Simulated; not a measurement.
# F_i (void) in Si3N4 (P6_3/m), charge 0, part 2 of 2

Aim: the structure, spin and electronic states of F_i (void) in Si3N4 (P6_3/m) with charge 0. The model is a cell of 126 host atoms with 1 F put in.

Plane-wave PAW DFT, PBEsol; relaxation and single points of a defect supercell.

So far. Step 2 (Relaxing the atoms, PBEsol): Among the atoms that came to bonding distance: Si43–F127 1.75 Å (from 2.79).

## Step 3: Levels and charges at this geometry

Level of this step: plane-wave PAW DFT, PBEsol; single point of a neutral defect supercell on the structure relaxed with PBEsol; PAW set soft_1.

The relaxed structure is kept and the sampling changed to a 2×2×2 shifted mesh. This run also reports how far each state near the gap is spread, and the spin density at the nuclei.

The sampling is now a 2×2×2 shifted mesh.

q0_M1.point/input.yaml

```yaml
crystal:
  checkpoint: "../q0_M1.relax.run"
  host: checkpoint
basis:
  ecutwfc: 420
  xc_grid: 2
hamiltonian:
  xc: pbesol
  pseudopotentials: { kind: paw, paw: { folder: soft_1 }, xc_functional: pbe }
kpoints:
  mp_grid: { grid: [2, 2, 2], shift: [0.5, 0.5, 0.5] }
magnetization:
  spin_polarized: true
  initial_magnetization: 1
  spin_locking: { lock_magnetization: hard }
scf:
  occupations: { method: fermi_dirac, width: 0.01 }
  max_iter: 80
output:
  forces: true
  eigenvalues: true
  charged_corrections:
    epsilon: [4.29, 4.29, 4.37]
    static_epsilon: [8.29, 8.29, 8.25]
    defect_position: [0.0, 1.0, 0.666667]
  eigenstates: { localisation: true }
  populations: true
  efg: {}
  band_densities: [{ bands: [v1, v1] }, { bands: [c1, c1] }]
  write_density: true
  write_potential: true
  volumetric_format: npy
checkpoint:
  read: "../q0_M1.relax.run"
  write: "../q0_M1.point.run"
  compress: false
  write_wavefunctions: false
  write_every: 100000
```

Command:

```sh
$ dft run input.yaml --threads 4 --pin off --max-ram 15073MiB --backend cpu --events-out ev --progress --plain --runs-dir out
```

Numbers of over 12 decimals in the logs are rounded to 6 here.

The program printed:

```text
[...]
crystal.checkpoint: the structure is that of <dir>, a `relax` run, at its step 20: its result, under pbesol at a charge of 0 e; 127 atoms read, 0 with a starting moment; crystal.structure_sha256 for this input is
[...]
Crystal: 127 atoms, lattice volume = 1318.628 Å³
Basis set: ecut = 420 eV, 25805 PW (Γ), exchange–correlation on 180×180×120 points (8 copies of the dense FFT grid, shifted against one another)
Bands: 419, of which v1, the nominal top of the filled ones, is band 292 counted from 1 (291 counted from 0)
Symmetry: 1 space group operations
[...]
k-points: 4 of 8 (time reversal used)
[...]
Starting moments: Σ|m| = 1 μB on 127 of 127 sites; this step starts from the density that it was given
[...]
SCF iter   1: F=—  HF=-61762.214092 eV  |F-HF|=—  |Δ(HF+E_count)|=         —  Δρ=2.95e-3 (↑1.61e-5 ↓2.95e-3)  dr2=2.81e-1  dr2_m=2.63e-2  M=1.000 μB ∫|m|=1.093 μB  β_m=0.30  ethr=4.80e-5  ⟨swp⟩=6.5  Hψ=24372  notcnv=0
[...]
spin=Collinear: Kerker preconditioning applied to the charge; magnetization (m = ρ↑ − ρ↓) channel mixes plain (no charge-response kernel on spin).
SCF iter   2: F=—  HF=-61762.207251 eV  |F-HF|=—  |Δ(HF+E_count)|=   6.84e-3  Δρ=7.70e-4 (↑3.99e-4 ↓7.70e-4)  dr2=1.59e-2  dr2_m=8.34e-4  M=1.000 μB ∫|m|=1.088 μB  β_m=0.27  ethr=4.80e-5  ⟨swp⟩=2.0  Hψ=5632  notcnv=0
[...]
SCF iter  10: F=-61762.203794 eV  HF=-61762.203794 eV  |F-HF|=3.51e-9  |Δ(HF+E_count)|=   3.70e-9  Δρ=2.74e-7 (↑1.94e-7 ↓2.74e-7)  dr2=2.94e-9  dr2_m=1.32e-10  M=1.000 μB ∫|m|=1.088 μB  ethr=1.72e-11  ⟨swp⟩=12.5  Hψ=19701  notcnv=0
SCF 1 converged in 10 iterations: F = -61762.203794 eV  dr2 = 2.94e-9
[...]
SCF converged after 10 iterations
Stability checked in part: among states of this total moment the steps that led to this state did not find it unstable. No probe was made; neither looks for a lower state of another moment (fixed_total_moment; see scf.lower_state_search)
Magnetization: 1.0000 μB (292.0000 up, 291.0000 down)
Absolute magnetization: 1.0890 μB (∫|ρ↑−ρ↓|, with the PAW one-centre terms)
[...]
Per-site moments (μB) at R_I (Å): [(-1.6761469769586008e-5, 0.709194), (-3.51671036923334e-5, 0.714472), (-4.3852886091823714e-5, 0.714969), [... 124 left out ...]
Free energy (F): -61762.203794 eV
[...]
Internal energy: -61762.200453 eV  (E = F + TS)
E sigma→0 (E₀):  -61762.202124 eV
Entropy (-TS):   -0.003341 eV (-0.026 meV/atom)
Fermi energy:    8.067162 (↑ 10.367111, ↓ 8.066215) eV
[...]
--- Forces (eV/Å), atoms counted from 1 ---
  atom   1  Si     0.05895224    -0.04995405    -0.00512706
  atom   2  Si    -0.01904772    -0.02403889     0.00510246
  [... 40 atoms left out ...]
  atom  43  Si     0.09734141    -0.06031554     0.02141686
  [... 8 atoms left out ...]
  atom  52  Si    -0.00407419    -0.02261791     0.00625849
  [... 4 atoms left out ...]
  atom  57  Si     0.00581573     0.00433728     0.00144426
  [... 11 atoms left out ...]
  atom  69  N     -0.05116118    -0.01662405    -0.00621024
  [... 6 atoms left out ...]
  atom  76  N     -0.01554068     0.02915324    -0.00691636
  [... 7 atoms left out ...]
  atom  84  N      0.00427016    -0.00955106    -0.00205437
  [... 27 atoms left out ...]
  atom 112  N     -0.02491432     0.04564727     0.02385447
  [... 4 atoms left out ...]
  atom 117  N     -0.02122751    -0.00427751     0.00451522
  [... 3 atoms left out ...]
  atom 121  N      0.00873476     0.00466127     0.00299506
  [... 5 atoms left out ...]
  atom 127  F     -0.01719859     0.00556752    -0.00329642
  max |Σ_I F_I| component: 9.31e-6 eV/Å
--- PAW observables at the nuclei: V_zz in 10²¹ V/m², potentials from the cell's mean, atoms counted from 1 ---
  [... 84 lines on atoms farther from the defect left out ...]
  atom  43  Si V_zz =    +4.120869   η = 0.2379   by run symmetry: allowed
            electrostatic potential = -1359.340465 V   contact ρ = 12819.749014 e/Å³   contact ρ_s (e/Å³): all electrons -0.050490, valence -0.051446
  [... 16 lines on atoms farther from the defect left out ...]
  atom  52  Si V_zz =    +0.381134   η = 0.3430   by run symmetry: allowed
[...]
atom  57  Si V_zz =    +0.561675   η = 0.3176   by run symmetry: allowed
[...]
atom  69  N  V_zz =    -5.227395   η = 0.2552   by run symmetry: allowed
[...]
atom  76  N  V_zz =    -5.607937   η = 0.0888   by run symmetry: allowed
[...]
atom  84  N  V_zz =    -5.179883   η = 0.0468   by run symmetry: allowed
[...]
atom 112  N  V_zz =    -5.078266   η = 0.0905   by run symmetry: allowed
[...]
atom 117  N  V_zz =    -5.006645   η = 0.0444   by run symmetry: allowed
[...]
atom 121  N  V_zz =    -4.926602   η = 0.0512   by run symmetry: allowed
[...]
atom 127  F  V_zz =   +11.028424   η = 0.2769   by run symmetry: allowed
[...]
--- Band table (eV; the first three rows and the last of 8) ---
[...]
[... further k-points left out ...]
--- Löwdin populations: 127 sites ---
  site symbol       q [e]    m [muB]
     0     Si      2.6440    -0.0029
     1     Si      2.6437    -0.0004
  [... 40 atoms left out ...]
    42     Si      2.5991    -0.0071
  [... 8 atoms left out ...]
    51     Si      2.6395    -0.0005
  [... 4 atoms left out ...]
    56     Si      2.6408    -0.0005
  [... 11 atoms left out ...]
    68      N      5.8809     0.0022
  [... 6 atoms left out ...]
    75      N      5.8834     0.0021
  [... 7 atoms left out ...]
    83      N      5.8933     0.0020
  [... 27 atoms left out ...]
   111      N      5.8847     0.0239
  [... 4 atoms left out ...]
   116      N      5.8932     0.0032
  [... 3 atoms left out ...]
   120      N      5.8946     0.0033
  [... 5 atoms left out ...]
   126      F      7.5242     0.0010
  spilling = 0.014008 (of n_electrons = 583.000000)
--- Band densities, each state counted as filled ---
  window                                       electrons  max residual (eV)  cut levels
  bands: [v1, v1]                    1.000000 + 1.000000             2.8e-6           0
  bands: [c1, c1]                    1.000000 + 1.000000             5.0e-5           0
```

Run time: 9.8 min. Hardware: 4 threads of Arm Neoverse V1, shared host; peak memory 9.9 GiB; 36 min of CPU time.

In the SCF lines HF is the Harris–Foulkes energy and dr2 the Hartree energy of the density residual, in eV; the loop may stop once dr2 is under the threshold and the program's other checks hold. Hψ counts applications of the Hamiltonian.

Under PBEsol at a 2×2×2 shifted mesh the largest force component on this structure is 0.14 eV/Å, so it isn't at rest in these settings.

From eigenstates.tsv, first k-point; energies on the run's zero. The participation number counts the atoms that a state is spread over, of 127; bands count from 0.

```tsv
spin	band	energy (eV)	occupation	participation	largest share on	share
down	285	7.652	1.00	32.4	N65	0.09
down	286	7.683	1.00	59.5	N108	0.04
down	287	7.767	1.00	47.2	N23	0.06
down	288	7.824	1.00	36.4	N105	0.06
down	289	7.875	1.00	49.2	N63	0.06
down	290	7.962	1.00	47.9	N69	0.06
down	291	8.088	0.10	6.2	N61	0.37
down	292	12.721	0.00	106.4	Si90	0.02
down	293	12.735	0.00	102.4	Si5	0.02
down	294	12.780	0.00	106.4	Si102	0.02
down	295	13.015	0.00	100.2	Si7	0.02
up	286	7.651	1.00	61.2	N114	0.03
up	287	7.705	1.00	45.7	N62	0.05
up	288	7.780	1.00	32.7	N23	0.08
up	289	7.808	1.00	38.7	N24	0.06
up	290	7.882	1.00	61.2	N63	0.05
up	291	7.952	1.00	48.1	N69	0.06
up	292	12.716	0.00	107.0	Si90	0.02
up	293	12.730	0.00	102.0	Si2	0.02
up	294	12.776	0.00	106.3	Si102	0.02
up	295	13.013	0.00	99.2	Si7	0.02
up	296	13.043	0.00	102.9	Si52	0.02
```

Valence electrons by atom (Löwdin), nearest atoms first, with the excess over far atoms of the same element, which can also hold differences between inequivalent host sites (the log counts sites from 0):

```tsv
atom	distance from the centre (Å)	electrons	excess
F127	0.87	7.524	-
Si43	2.35	2.599	-0.045
N121	2.52	5.895	-0.005
N117	2.54	5.893	-0.007
N84	2.55	5.893	-0.006
N112	2.58	5.885	-0.015
N76	2.67	5.883	-0.016
Si57	2.76	2.641	-0.003
```

The largest moments in the atoms' spheres: N61 0.24, N19 0.06, N103 0.06, N112 0.02, N70 0.02, N31 0.01 μB.

Contact couplings A = (2/3) μ0 ge μB gN μN ρs / (2S h), for each element's most abundant magnetic isotope:

```tsv
atom	isotope	distance from the centre (Å)	contact spin density (e/Å³)	A (MHz)
Si54	29Si	5.29	-0.115	15.1
Si55	29Si	5.61	-0.110	14.5
N61	14N	4.33	0.182	8.7
Si43	29Si	2.35	-0.0505	6.6
Si85	29Si	3.45	-0.0333	4.4
Si1	29Si	4.51	-0.0333	4.4
Si13	29Si	6.69	-0.0309	4.1
Si97	29Si	6.03	-0.0308	4.1
Si12	29Si	6.44	-0.0280	3.7
Si96	29Si	5.75	-0.0277	3.6
```

Spin density in the ac plane at fractional y = 0.000, through the centre, with atoms of Si and N and F within 0.45 Å of it.

Ten even steps from '0' (-0.03 × 1e-2 e/Å³) to '9' (2.15 × 1e-2 e/Å³), each cell a mean:
```
0000000000000000000000002200000000000
0000000000000000000000001100000000000
0000000000000000000000002100000000000
0000000000012100000000001100000000000
0000000000027510000000000000000000000
0000000000015200000000000000000000000
0000000000039500000000000000000000000
0000000000024200000000001100000000000
0000000000000000000000014410000000000
0000000000000000000000002200000000000
0000000000000000000000014400000000000
0000000000012100000000002200000000000
0000000000038510000000000000000000000
0000000000016300000000000000000000000
0000000000028500000000000000000000000
0000000000024310000000000000000000000
0000000000001000000000001100000000000
0000000000000000000000001100000000000
0000000000000000000000002200000000000
0000000000000000000000001100000000000
0000000000012100000000000000000000000
0000000000001000000000000000000000000
0000000000012100000000000000000000000
0000000000001100000000000000000000000
```
Columns run along a (13.2 Å), rows up along c (8.7 Å). Atoms in or near the plane, at fractional coordinates: Si at (0.21, 0.08), Si at (0.79, 0.25), N at (0.67, 0.25), N at (0.33, 0.08), Si at (0.22, 0.42), Si at (0.79, 0.58), N at (0.67, 0.58), N at (0.34, 0.42), Si at (0.22, 0.75), Si at (0.79, 0.92), N at (0.67, 0.92), N at (0.34, 0.75), F at (0.01, 0.58).

Valence density in the ac plane at fractional y = 0.000, through the centre, with atoms of Si and N and F within 0.45 Å of it. It is the smooth field of the valence electrons, not physical close to the nuclei.

Values in e/Å³, 13 rows by 16 columns, each cell a mean:
```
0.0 0.1 0.3 0.3 0.2 0.2 0.1 0.1 0.1 0.4 2.5 1.7 0.3 0.3 0.1 0.0
0.0 0.1 0.3 0.3 0.2 0.3 0.1 0.1 0.1 0.3 2.2 1.5 0.3 0.3 0.1 0.0
0.0 0.1 0.3 0.3 0.9 2.5 0.7 0.1 0.1 0.1 0.3 0.2 0.2 0.3 0.1 0.0
0.1 0.1 0.3 0.2 1.1 2.8 0.8 0.1 0.1 0.1 0.2 0.2 0.2 0.3 0.1 0.0
1.6 0.3 0.2 0.3 0.3 0.5 0.2 0.1 0.1 0.3 1.7 1.2 0.3 0.3 0.1 0.3
3.6 0.5 0.2 0.2 0.1 0.2 0.1 0.1 0.1 0.4 2.7 1.9 0.3 0.3 0.1 0.5
0.4 0.2 0.3 0.3 0.6 1.4 0.4 0.1 0.1 0.2 0.7 0.5 0.3 0.3 0.1 0.1
0.0 0.1 0.3 0.2 1.3 3.3 0.9 0.1 0.1 0.1 0.1 0.1 0.2 0.3 0.1 0.0
0.0 0.1 0.3 0.3 0.5 1.1 0.3 0.1 0.1 0.2 1.0 0.7 0.3 0.3 0.1 0.0
0.0 0.1 0.3 0.2 0.1 0.1 0.1 0.1 0.1 0.4 2.9 2.0 0.3 0.3 0.1 0.0
0.0 0.1 0.3 0.3 0.4 0.7 0.2 0.1 0.1 0.2 1.4 0.9 0.3 0.3 0.1 0.0
0.0 0.1 0.3 0.2 1.3 3.1 0.8 0.1 0.1 0.1 0.2 0.1 0.2 0.3 0.1 0.0
0.0 0.1 0.3 0.3 0.8 2.0 0.5 0.1 0.1 0.1 0.4 0.3 0.2 0.3 0.1 0.0
```
Columns run along a (13.2 Å), rows up along c (8.7 Å). Atoms in or near the plane, at fractional coordinates: Si at (0.21, 0.08), Si at (0.79, 0.25), N at (0.67, 0.25), N at (0.33, 0.08), Si at (0.22, 0.42), Si at (0.79, 0.58), N at (0.67, 0.58), N at (0.34, 0.42), Si at (0.22, 0.75), Si at (0.79, 0.92), N at (0.67, 0.92), N at (0.34, 0.75), F at (0.01, 0.58).

Electrostatic potential energy in the ac plane at fractional y = 0.000, through the centre, with atoms of Si and N and F within 0.45 Å of it. With pseudopotentials it is smooth inside the atoms' cores, unlike the true potential.

Ten even steps from '0' (-31 eV) to '9' (14 eV), each cell a mean:
```
9999988778999999999999851156200379999
9999998888999999999998820024132178999
9999998888999999999998840035121279999
9999986457887899999999985577422589999
9999872113741278999999999998777899999
9999851321500048999999999999888899999
9999861112620158999999999999888899999
9999975225875689999999998888645789999
5489988778999999999999852256211379999
1159998888999999999998820024132179997
2269998888999999999998840035111279998
8899986557888899999999985587422589999
9999872003741278999999999998877899999
9999851321510048999999999999888899999
9999861112620158999999999999888899999
9999974225875689999999998888645789999
9999988778999999999999851156201379999
9999998888999999999998820024132178999
9999998888999999999998840035111279999
9999986457887899999999985587423689999
9999862113731378999999999998777899999
9999851321500058999999999999888899999
9999851212610168999999999999888899999
9999974225875689999999998898645789999
```
Columns run along a (13.2 Å; values clipped at the 3rd and 97th percentile), rows up along c (8.7 Å). Atoms in or near the plane, at fractional coordinates: Si at (0.21, 0.08), Si at (0.79, 0.25), N at (0.67, 0.25), N at (0.33, 0.08), Si at (0.22, 0.42), Si at (0.79, 0.58), N at (0.67, 0.58), N at (0.34, 0.42), Si at (0.22, 0.75), Si at (0.79, 0.92), N at (0.67, 0.92), N at (0.34, 0.75), F at (0.01, 0.58).

From the caveats of place-levels on the PBEsol run of this state at a 2×2×2 shifted mesh, each cut to its opening words:

- charge 0 (1 μB): its moments differ from the host's by 1.1 Bohr magnetons in all (their sizes sum to 1.1), and by over 0.25 at 1 of the sites, 1 far from the defect: check that [...]

## Step 4: What came out

```yaml
charge: 0
total_moment: 1.00 μB, locked in the input
energy_gained_in_the_first_finished_relaxation_of_this_state_as_set_up: 5.60 eV, from the start as set up
largest_displacement_from_the_places_given_at_the_start: 0.87 Å
neighbours_of_f127: Si 1.75, N 2.36, N 2.50, N 2.50, N 2.52, Si 2.90, Si 2.91, N 2.91, Si 2.93, Si 2.95, N 2.95, Si 2.95, N 2.95, Si 2.96 Å
states_at_the_filling_edge: filled in part
largest_moment_in_an_atom_s_sphere: 0.24 μB on N61
```

What this shows: At charge 0 the cell relaxes by 5.60 eV from its start (a figure that depends in part on that start) in its first finished relaxation; after the last one (PBEsol) atoms stand up to 0.87 Å from the places given at the start. place-levels (PBEsol) holds charge 0 at 1 μB, and puts (0/−1) at 0.33 eV above the valence top, with a gap of 4.19 eV. The energy fell by 5.600 eV from the randomly displaced start; against the sites as typed, F127 ends farthest off, by 0.87 Å, once the mean shift is taken out. F127 ends 0.87 Å from where it was put, so the defect's name tells the start alone. Under PBEsol at a 2×2×2 shifted mesh, some levels at the filling edge are filled in part, under a smearing of 0.01 eV. What this leaves open: the images are only 8.7 Å apart; PBEsol makes the gap too small and tends to spread out bound carriers; force components of up to 0.14 eV/Å remain in a run at the final settings.

[Logs are printed without paths, hosts, clocks, repeated set-up lines and the standing remarks that a program may print on its own settings, such as how far it seeks lower states.]

[Hosts, paths, dates, database ids (printed as entryN), source tags and the programs' standing remarks are cut or masked in the printed files.]

[A defect's name tells the site on which it was built; relaxed atoms can leave that site.]

[For some hosts the program warned that the k-mesh of the response run may be too coarse for force constants and the static dielectric constant; such warnings are not shown here.]
